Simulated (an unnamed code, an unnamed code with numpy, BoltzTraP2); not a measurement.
# TlCl: Seebeck coefficient, 600 K against p-type doping, fitted and tested on a withheld row

System: TlCl, 1 Tl and 1 Cl in the cell, space group Fm-3m. Cell as run: a = 4.382, b = 4.382, c = 4.382 Å, angles 60.0, 60.0, 60.0°, 2 atoms. From the study “Carriers in TlCl”.

Method: DFT LDA, scalar-relativistic, plane waves, PAW (unnamed code). Settings shared by all rows: cutoff 420 eV. Semilocal functionals usually give gaps that are too small, and light masses that are too light along with them. Spin–orbit coupling is left out, which can shift and split bands of the heavier elements.

Boltzmann transport in rigid bands with a constant relaxation time, without phonon drag. Mean of the diagonal.

Results; the value marked ? is withheld:

```
p-type doping (cm⁻³)  Seebeck coefficient, 600 K (μV/K)
            1.000e17                              774.4
            1.000e18                                  ?
            3.000e18                              481.7
            1.000e19                              379.0
            3.000e19                              287.2
            1.000e20                              192.9
            3.000e20                              120.9
            1.000e21                               69.7
```

**Question.** What Seebeck coefficient, 600 K should the row at p-type doping = 1.000e18 cm⁻³ hold? Fit a suitable law to the other rows.

**Law.** For a non-degenerate semiconductor the Seebeck coefficient moves by (k/e) ln 10 = 198 μV/K for each decade of carriers, a straight line in log10 n. Only rows with |S| over 200 μV/K (a picked bound, near the onset of degeneracy) and past any maximum of |S| are used. In symbols, S = c0 + c1 log10 n, with Seebeck coefficient, 600 K in μV/K.

**Fit.** Least squares on 4 rows: the means are 18.4885 for log10 n and 480.575 for the value; the sums about the means are Sxx = 3.45453 and Sxy = -680.478. So c1 = Sxy/Sxx = -196.981 and c0 = 480.575 − c1 × 18.4885 = 4122.47.

```
p-type doping (cm⁻³)  log10 n  computed     fit  computed − fit
            1.000e17       17     774.4  773.79            0.61
            3.000e18   18.477     481.7  482.85           -1.15
            1.000e19       19     379.0  379.83           -0.83
            3.000e19   19.477     287.2  285.87            1.33
```

The slope is -197 μV/K a decade, 99 % of the non-degenerate 198.

**Prediction.** At p-type doping = 1.000e18 cm⁻³, log10 n = 18, so the law predicts 576.81 μV/K. The computed value is 576.1 μV/K, 0.71 below the prediction (0.1 % of it). The row lies between fitted rows, so this is an interpolation. The miss is smaller than the rms residual of the fit, 1.02.

Measured cost of this study's runs, whether or not they are used above (unnamed code, LDA, TlCl, 2 atoms, cutoff 420 eV), all on 2 threads of Arm Neoverse V1, shared host:

| run | k-mesh | dense mesh | runs | wall time |
| --- | --- | --- | --- | --- |
| SCF | 6×6×6 | – | 1 | 0.62 s |
| cell relaxation | 8×8×8 | – | 3 | 1.6 to 4.4 s each |
| SCF, dense-mesh levels and bands, from a saved state | 8×8×8 | 18×18×18 | 1 | 3.9 s |
| SCF and states at listed k-points, from a saved state | 8×8×8 | – | 1 | 2.4 s |

[Launcher and loader lines and one remark on files are left out of these logs.]

[Logs are printed without paths, hosts, clocks, repeated set-up lines and the standing remarks that a program may print on its own settings, such as how far it seeks lower states.]

[Hosts, paths, dates, database ids (printed as entryN), source tags and the programs' standing remarks are cut or masked in the printed files.]
